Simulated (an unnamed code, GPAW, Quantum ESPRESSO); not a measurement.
# The valence band of ZnS as photoemission sees it, part 5 of 7

Wanted: projected DOS of ZnS, weighted into photoemission and X-ray emission spectra, at several levels of theory.

unnamed code, Quantum ESPRESSO 7.5 and GPAW 26.7.0; DFT, PBEsol, plane-wave PAW, default files, scalar-relativistic (the session's first sound run).

So far. Step 3 (With LDA): At this level the gap is 1.87 eV on the path. Step 5 (The same cell in Quantum ESPRESSO): At this level the gap is 1.99 eV on the k-mesh of the self-consistent run, which can miss the band edges.

## Step 7: Projected DOS and spectra

Level of this step: DFT, PBEsol, plane waves, ultrasoft GBRV pseudopotentials, scalar-relativistic (Quantum ESPRESSO).

projwfc.x splits the states by atom and shell, which the spectra need, since each shell has its own cross section.

File projwfc.in:

```
&projwfc
  prefix = 'pes'
  outdir = './tmp'
  filpdos = 'pes'
  ngauss = 0
  degauss = 0.00735
  DeltaE = 0.05
  Emin = -28.56
  Emax = 19.44
/
```

Launch:

```sh
$ OMP_NUM_THREADS=1 mpirun -n 4 projwfc.x -nk 4 -in projwfc.in > projwfc.out
```

What it wrote:

```text
[banner, memory and clock lines left out]
Program PROJWFC v.7.5 starts

          URL

     ./tmp/pes.save/

     IMPORTANT: XC functional enforced from input :
     Exchange-correlation= PBESOL
                           (   1   4  10   8   0   0   0)
     Any further DFT definition will be discarded
     Please, verify this is what you really want

     G-vector sticks info

     Gaussian broadening (read from input): ngauss,degauss=   0    0.007350

     Calling projwave ....

  Problem Sizes
  natomwfc =           68
  nbnd     =           72
  nkstot   =           57
  npwx     =         4613
  nkb      =          144

     Atomic states used for projection
     (read from pseudopotential files):

     state #   1: atom   1 (Zn ), wfc  1 (l=0 m= 1)
     state #   2: atom   1 (Zn ), wfc  2 (l=1 m= 1)
     state #   3: atom   1 (Zn ), wfc  2 (l=1 m= 2)
     state #   4: atom   1 (Zn ), wfc  2 (l=1 m= 3)
     state #   5: atom   1 (Zn ), wfc  3 (l=2 m= 1)
     state #   6: atom   1 (Zn ), wfc  3 (l=2 m= 2)
     state #   7: atom   1 (Zn ), wfc  3 (l=2 m= 3)
     state #   8: atom   1 (Zn ), wfc  3 (l=2 m= 4)
     state #   9: atom   1 (Zn ), wfc  3 (l=2 m= 5)
     state #  10: atom   1 (Zn ), wfc  4 (l=0 m= 1)
     state #  11: atom   1 (Zn ), wfc  5 (l=1 m= 1)
     state #  12: atom   1 (Zn ), wfc  5 (l=1 m= 2)
     state #  13: atom   1 (Zn ), wfc  5 (l=1 m= 3)
     state #  14: atom   2 (Zn ), wfc  1 (l=0 m= 1)
     state #  15: atom   2 (Zn ), wfc  2 (l=1 m= 1)
     state #  16: atom   2 (Zn ), wfc  2 (l=1 m= 2)
[...]
state #  45: atom   4 (Zn ), wfc  3 (l=2 m= 2)
     state #  46: atom   4 (Zn ), wfc  3 (l=2 m= 3)
     state #  47: atom   4 (Zn ), wfc  3 (l=2 m= 4)
     state #  48: atom   4 (Zn ), wfc  3 (l=2 m= 5)
     state #  49: atom   4 (Zn ), wfc  4 (l=0 m= 1)
     state #  50: atom   4 (Zn ), wfc  5 (l=1 m= 1)
     state #  51: atom   4 (Zn ), wfc  5 (l=1 m= 2)
     state #  52: atom   4 (Zn ), wfc  5 (l=1 m= 3)
     state #  53: atom   5 (S  ), wfc  1 (l=0 m= 1)
     state #  54: atom   5 (S  ), wfc  2 (l=1 m= 1)
     state #  55: atom   5 (S  ), wfc  2 (l=1 m= 2)
     state #  56: atom   5 (S  ), wfc  2 (l=1 m= 3)
     state #  57: atom   6 (S  ), wfc  1 (l=0 m= 1)
     state #  58: atom   6 (S  ), wfc  2 (l=1 m= 1)
     state #  59: atom   6 (S  ), wfc  2 (l=1 m= 2)
     state #  60: atom   6 (S  ), wfc  2 (l=1 m= 3)
     state #  61: atom   7 (S  ), wfc  1 (l=0 m= 1)
     state #  62: atom   7 (S  ), wfc  2 (l=1 m= 1)
     state #  63: atom   7 (S  ), wfc  2 (l=1 m= 2)
     state #  64: atom   7 (S  ), wfc  2 (l=1 m= 3)
     state #  65: atom   8 (S  ), wfc  1 (l=0 m= 1)
     state #  66: atom   8 (S  ), wfc  2 (l=1 m= 1)
     state #  67: atom   8 (S  ), wfc  2 (l=1 m= 2)
     state #  68: atom   8 (S  ), wfc  2 (l=1 m= 3)

 k =   0.0000000000  0.0000000000  0.0000000000
==== e(   1) =  -117.97343 eV ====
     psi = 0.494*[#   1]+0.494*[#  14]+0.005*[#  37]+0.005*[#  50]
    |psi|^2 = 1.000
==== e(   2) =  -117.97343 eV ====
     psi = 0.498*[#   1]+0.498*[#  14]
    |psi|^2 = 1.000
==== e(   3) =  -117.96545 eV ====
     psi = 0.494*[#  27]+0.494*[#  40]+0.005*[#  11]+0.005*[#  24]
    |psi|^2 = 1.000
==== e(   4) =  -117.96544 eV ====
     psi = 0.498*[#  27]+0.498*[#  40]
    |psi|^2 = 1.000
==== e(   5) =   -72.30374 eV ====
     psi = 0.250*[#   3]+0.250*[#   4]+0.250*[#  16]+0.250*[#  17]
    |psi|^2 = 1.000
==== e(   6) =   -72.30374 eV ====
     psi = 0.250*[#   3]+0.250*[#   4]+0.250*[#  16]+0.250*[#  17]
    |psi|^2 = 1.000
==== e(   7) =   -72.30374 eV ====
     psi = 0.250*[#   3]+0.250*[#   4]+0.250*[#  16]+0.250*[#  17]
    |psi|^2 = 1.000
==== e(   8) =   -72.30374 eV ====
     psi = 0.250*[#   3]+0.250*[#   4]+0.250*[#  16]+0.250*[#  17]
    |psi|^2 = 1.000
==== e(   9) =   -72.30294 eV ====
     psi = 0.500*[#   2]+0.500*[#  15]
    |psi|^2 = 1.000
==== e(  10) =   -72.30291 eV ====
     psi = 0.499*[#   2]+0.499*[#  15]
    |psi|^2 = 1.000
==== e(  11) =   -72.29590 eV ====
     psi = 0.499*[#  28]+0.499*[#  41]
    |psi|^2 = 1.000
==== e(  12) =   -72.29587 eV ====
     psi = 0.500*[#  28]+0.500*[#  41]
    |psi|^2 = 1.000
==== e(  13) =   -72.29539 eV ====
     psi = 0.250*[#  29]+0.250*[#  30]+0.250*[#  42]+0.250*[#  43]
    |psi|^2 = 1.000
==== e(  14) =   -72.29539 eV ====
     psi = 0.250*[#  29]+0.250*[#  30]+0.250*[#  42]+0.250*[#  43]
    |psi|^2 = 1.000
==== e(  15) =   -72.29539 eV ====
     psi = 0.250*[#  29]+0.250*[#  30]+0.250*[#  42]+0.250*[#  43]
    |psi|^2 = 1.000
==== e(  16) =   -72.29539 eV ====
     psi = 0.250*[#  29]+0.250*[#  30]+0.250*[#  42]+0.250*[#  43]
    |psi|^2 = 1.000
[...]
psi = 0.161*[#  61]+0.161*[#  65]+0.156*[#  53]+0.156*[#  57]+0.091*[#  10]
          +0.091*[#  23]+0.090*[#  36]+0.090*[#  49]
[...]
psi = 0.268*[#  61]+0.268*[#  65]+0.111*[#  37]+0.111*[#  50]+0.075*[#  10]
          +0.075*[#  23]+0.032*[#  53]+0.032*[#  57]+0.005*[#  31]+0.005*[#  44]
          +0.003*[#  11]+0.003*[#  24]+0.002*[#   5]+0.002*[#  18]+0.001*[#   1]
          +0.001*[#  14]
[...]
psi = 0.268*[#  53]+0.268*[#  57]+0.110*[#  11]+0.110*[#  24]+0.075*[#  36]
          +0.075*[#  49]+0.032*[#  61]+0.032*[#  65]+0.005*[#   5]+0.005*[#  18]
          +0.003*[#  37]+0.003*[#  50]+0.002*[#  31]+0.002*[#  44]+0.001*[#  27]
          +0.001*[#  40]
[...]
psi = 0.176*[#  53]+0.176*[#  57]+0.172*[#  61]+0.172*[#  65]+0.042*[#  11]
          +0.042*[#  24]+0.042*[#  37]+0.042*[#  50]+0.022*[#  36]+0.022*[#  49]
          +0.021*[#  10]+0.021*[#  23]+0.011*[#  31]+0.011*[#  44]+0.010*[#   5]
          +0.010*[#  18]+0.002*[#  62]+0.002*[#  66]+0.001*[#  54]+0.001*[#  58]

[...]
psi = 0.234*[#   5]+0.234*[#  18]+0.223*[#  31]+0.223*[#  44]+0.022*[#  54]
          +0.022*[#  58]+0.020*[#  62]+0.020*[#  66]
[...]
psi = 0.082*[#  34]+0.082*[#  35]+0.082*[#  47]+0.082*[#  48]+0.074*[#   8]
          +0.074*[#   9]+0.074*[#  21]+0.074*[#  22]+0.039*[#   6]+0.039*[#   7]
          +0.039*[#  19]+0.039*[#  20]+0.032*[#  32]+0.032*[#  33]+0.032*[#  45]
          +0.032*[#  46]+0.011*[#  55]+0.011*[#  56]+0.011*[#  59]+0.011*[#  60]
          +0.010*[#  63]+0.010*[#  64]+0.010*[#  67]+0.010*[#  68]
[...]
psi = 0.082*[#  34]+0.082*[#  35]+0.082*[#  47]+0.082*[#  48]+0.074*[#   8]
          +0.074*[#   9]+0.074*[#  21]+0.074*[#  22]+0.039*[#   6]+0.039*[#   7]
          +0.039*[#  19]+0.039*[#  20]+0.032*[#  32]+0.032*[#  33]+0.032*[#  45]
          +0.032*[#  46]+0.011*[#  55]+0.011*[#  56]+0.011*[#  59]+0.011*[#  60]
[...]
psi = 0.497*[#   1]+0.497*[#  14]+0.001*[#  37]+0.001*[#  50]
[...]
psi = 0.494*[#   1]+0.494*[#  14]+0.005*[#  37]+0.005*[#  50]
[...]
psi = 0.494*[#  27]+0.494*[#  40]+0.005*[#  11]+0.005*[#  24]
[...]
psi = 0.497*[#  27]+0.497*[#  40]+0.001*[#  11]+0.001*[#  24]
[...]
psi = 0.500*[#   2]+0.500*[#  15]
[...]
psi = 0.500*[#   2]+0.500*[#  15]
[...]
psi = 0.500*[#  28]+0.500*[#  41]
[...]
psi = 0.500*[#  28]+0.500*[#  41]
[...]
+0.010*[#  11]+0.010*[#  24]
[...]
+0.023*[#  58]+0.021*[#  62]+0.021*[#  66]
[...]
+0.004*[#  36]+0.004*[#  49]+0.002*[#  11]+0.002*[#  24]
[...]
+0.011*[#  63]+0.011*[#  64]+0.011*[#  67]+0.011*[#  68]
[...]
+0.002*[#  19]+0.002*[#  20]
[...]
+0.002*[#  19]+0.002*[#  20]
[...]
+0.003*[#  45]+0.003*[#  46]
[...]
+0.003*[#  45]+0.003*[#  46]
[...]
+0.003*[#  51]+0.003*[#  52]
[...]
+0.003*[#  51]+0.003*[#  52]
[...]
+0.008*[#  66]+0.001*[#  31]+0.001*[#  44]
[...]
+0.001*[#  67]+0.001*[#  68]
[...]
+0.001*[#  67]+0.001*[#  68]
[...]
k =   0.0000000000  0.0000000000 -0.1526637380
[...]
psi = 0.500*[#   2]+0.500*[#  15]
[...]
psi = 0.500*[#   2]+0.500*[#  15]
[...]
psi = 0.500*[#  28]+0.500*[#  41]
[...]
psi = 0.500*[#  28]+0.500*[#  41]
[...]
+0.030*[#  11]+0.030*[#  24]
[...]
+0.030*[#  11]+0.030*[#  24]
[...]
+0.008*[#  44]+0.001*[#  54]+0.001*[#  58]
[...]
+0.008*[#  44]+0.001*[#  54]+0.001*[#  58]
[...]
+0.003*[#  13]+0.003*[#  25]+0.003*[#  26]
[...]
+0.003*[#  13]+0.003*[#  25]+0.003*[#  26]
[...]
+0.003*[#  13]+0.003*[#  25]+0.003*[#  26]
[...]
k =   0.0000000000  0.0962250449  0.0000000000
[...]
psi = 0.497*[#   1]+0.497*[#  14]
[...]
psi = 0.497*[#  27]+0.497*[#  40]
[...]
+0.005*[#   6]+0.005*[#   7]+0.005*[#  19]+0.005*[#  20]
[...]
+0.001*[#  10]+0.001*[#  23]+0.001*[#  36]+0.001*[#  49]
[...]
+0.003*[#  31]+0.003*[#  44]+0.002*[#   5]+0.002*[#  18]
[...]
+0.008*[#  34]+0.008*[#  35]+0.008*[#  47]+0.008*[#  48]
[...]
+0.002*[#  10]+0.002*[#  23]+0.001*[#  53]+0.001*[#  57]
[...]
+0.001*[#  66]+0.001*[#  11]+0.001*[#  24]
[...]
+0.001*[#  50]+0.001*[#  11]+0.001*[#  24]
[...]
+0.001*[#  51]+0.001*[#  52]+0.001*[#  31]+0.001*[#  44]
[...]
+0.002*[#  61]+0.002*[#  65]+0.001*[#  27]+0.001*[#  40]
[...]
+0.001*[#  27]+0.001*[#  40]+0.001*[#  54]+0.001*[#  58]
[...]
+0.004*[#  52]+0.002*[#   1]+0.002*[#  14]
[...]
+0.004*[#  23]
[...]
+0.001*[#  23]+0.001*[#  61]+0.001*[#  65]
[...]
+0.007*[#  68]
[...]
+0.011*[#  68]
[...]
+0.002*[#  13]+0.002*[#  25]+0.002*[#  26]
[...]
+0.005*[#  39]+0.005*[#  51]+0.005*[#  52]
[...]
k =   0.0000000000  0.0962250449  0.0763318690
[...]
psi = 0.497*[#  27]+0.497*[#  40]
[...]
|psi|^2
[... cut ...]
*[#   8]
[...]
+0.001*[#  50]
[...]
+0.001*[#  50]
[...]
+0.001*[#  35]+0.001*[#  47]+0.001*[#  48]
[...]
+0.001*[#  35]+0.001*[#  47]+0.001*[#  48]
[...]
+0.001*[#  49]
[...]
+0.001*[#  49]
[...]
+0.003*[#  10]+0.003*[#  23]
[...]
+0.003*[#  10]+0.003*[#  23]
[...]
+0.004*[#  61]+0.004*[#  65]
[...]
+0.004*[#  61]+0.004*[#  65]
[...]
psi = 0.055*[#  12]+0.055*[#  13]+0.055*[#  25]+0.055*[#  26]+0.052*[#  37]
[...]
+0.001*[#  54]+0.001*[#  58]
[...]
psi = 0.055*[#  12]+0.055*[#  13]+0.055*[#  25]+0.055*[#  26]+0.052*[#  37]
[...]
+0.001*[#  54]+0.001*[#  58]
[...]
psi = 0.048*[#  38]+0.048*[#  39]+0.048*[#  51]+0.048*[#  52]+0.033*[#  12]
[...]
+0.002*[#  36]+0.002*[#  49]
[...]
psi = 0.048*[#  38]+0.048*[#  39]+0.048*[#  51]+0.048*[#  52]+0.033*[#  12]
[...]
+0.002*[#  36]+0.002*[#  49]
[...]
k =   0.3333333333  0.5773502692  0.0000000000
[...]
psi = 0.496*[#   1]+0.496*[#  14]
[...]
psi = 0.496*[#   1]+0.496*[#  14]
[...]
psi = 0.496*[#  27]+0.496*[#  40]
[...]
psi = 0.497*[#  27]+0.497*[#  40]+0.001*[#  55]+0.001*[#  56]+0.001*[#  59]
          +0.001*[#  60]
[...]
psi = 0.250*[#   3]+0.250*[#   4]+0.250*[#  16]+0.250*[#  17]
[...]
psi = 0.250*[#   3]+0.250*[#   4]+0.250*[#  16]+0.250*[#  17]
[...]
psi = 0.250*[#   3]+0.250*[#   4]+0.250*[#  16]+0.250*[#  17]
[...]
psi = 0.250*[#   3]+0.250*[#   4]+0.250*[#  16]+0.250*[#  17]
[...]
psi = 0.500*[#   2]+0.500*[#  15]
[...]
psi = 0.500*[#   2]+0.500*[#  15]
[...]
psi = 0.500*[#  28]+0.500*[#  41]
    |psi|^2 = 1.000
==== e(  12) =   -72.29586 eV ====
     psi = 0.500*[#  28]+0.500*[#  41]
    |psi|^2 = 1.000
==== e(  13) =   -72.29544 eV ====
     psi = 0.250*[#  29]+0.250*[#  30]+0.250*[#  42]+0.250*[#  43]
    |psi|^2 = 1.000
==== e(  14) =   -72.29544 eV ====
     psi = 0.250*[#  29]+0.250*[#  30]+0.250*[#  42]+0.250*[#  43]
    |psi|^2 = 1.000
==== e(  15) =   -72.29542 eV ====
     psi = 0.250*[#  29]+0.250*[#  30]+0.250*[#  42]+0.250*[#  43]
    |psi|^2 = 1.000
==== e(  16) =   -72.29542 eV ====
     psi = 0.250*[#  29]+0.250*[#  30]+0.250*[#  42]+0.250*[#  43]
    |psi|^2 = 1.000
==== e(  17) =    -5.36769 eV ====
     psi = 0.366*[#  61]+0.366*[#  65]+0.043*[#  12]+0.043*[#  13]+0.043*[#  25]
          +0.043*[#  26]+0.010*[#  37]+0.010*[#  50]+0.009*[#  36]+0.009*[#  49]
          +0.007*[#   8]+0.007*[#   9]+0.007*[#  21]+0.007*[#  22]+0.006*[#  31]
          +0.006*[#  44]+0.004*[#   6]+0.004*[#   7]+0.004*[#  19]+0.004*[#  20]

    |psi|^2 = 0.999
==== e(  18) =    -5.35164 eV ====
     psi = 0.364*[#  61]+0.364*[#  65]+0.038*[#  12]+0.038*[#  13]+0.038*[#  25]
          +0.038*[#  26]+0.023*[#  37]+0.023*[#  50]+0.009*[#  36]+0.009*[#  49]
          +0.007*[#   8]+0.007*[#   9]+0.007*[#  21]+0.007*[#  22]+0.005*[#  31]
          +0.005*[#  44]+0.004*[#   6]+0.004*[#   7]+0.004*[#  19]+0.004*[#  20]

    |psi|^2 = 0.999
==== e(  19) =    -5.34732 eV ====
     psi = 0.366*[#  53]+0.366*[#  57]+0.040*[#  38]+0.040*[#  39]+0.040*[#  51]
          +0.040*[#  52]+0.016*[#  11]+0.016*[#  24]+0.009*[#  10]+0.009*[#  23]
          +0.007*[#  34]+0.007*[#  35]+0.007*[#  47]+0.007*[#  48]+0.005*[#   5]
```

This step gave:

```yaml
gap_from_the_dos_mesh: 1.985 eV
share_of_occupied_states_in_no_projected_shell: 0.0017 of the occupied states in the window
```

This run's widths, added to any smearing of the DOS itself: Gaussian 0.15 eV, Lorentzian 0.1 eV plus 0.08 an eV of depth. The intensity by binding energy, zero at the valence-band maximum; values in % of the maximum within 13 eV:

| binding energy (eV) | 21.2 eV | 100 eV | 1486.7 eV | 2150 eV | 5414.7 eV |
| --- | --- | --- | --- | --- | --- |
| -1 | 0.988 | 0.342 | 0.391 | 0.426 | 0.625 |
| 0 | 6.35 | 0.999 | 1.21 | 1.35 | 1.97 |
| 1 | 45.0 | 5.21 | 6.78 | 7.78 | 12.0 |
| 2 | 38.3 | 4.93 | 6.65 | 7.80 | 13.6 |
| 3 | 23.6 | 4.40 | 5.86 | 6.89 | 13.0 |
| 4 | 17.3 | 6.02 | 7.51 | 8.67 | 16.9 |
| 5 | 24.0 | 15.0 | 16.2 | 17.1 | 24.0 |
| 6 | 98.6 | 99.3 | 99.3 | 99.3 | 99.3 |
| 7 | 15.2 | 14.3 | 14.4 | 14.5 | 15.3 |
| 8 | 3.61 | 3.34 | 3.52 | 3.65 | 4.50 |
| 9 | 1.62 | 1.51 | 1.78 | 1.99 | 3.31 |
| 10 | 0.932 | 0.955 | 1.50 | 1.90 | 4.57 |
| 11 | - | 0.982 | 2.66 | 3.92 | 12.2 |
| 12 | - | 2.38 | 9.69 | 15.2 | 51.1 |
| 13 | - | 1.10 | 4.39 | 6.88 | 23.3 |
| 14 | - | 0.416 | 1.25 | 1.88 | 6.05 |

Spectra as before, but with a recipe of its own (widths, and in some runs the light), which changes peak heights and what is resolved: Gaussian 0.15 eV, Lorentzian 0.1 eV plus 0.08 times the binding energy, unpolarised light, analyser at 54.7°, Fermi edge at 20 K; some photon energies differ too.

(Continued in part 6 of 7.)

[Logs are printed without paths, hosts, clocks, repeated set-up lines and the standing remarks that a program may print on its own settings, such as how far it seeks lower states.]

[Hosts, paths, dates, database ids (printed as entryN), source tags and the programs' standing remarks are cut or masked in the printed files.]

[Maps of the electrostatic potential energy from the unnamed code leave out the sawtooth potential of an applied field or a dipole correction, so their vacuum need not be flat; work functions include it.]

[Peak lists hold at most the 14 tallest peaks of each spectrum; further lines can be left out.]
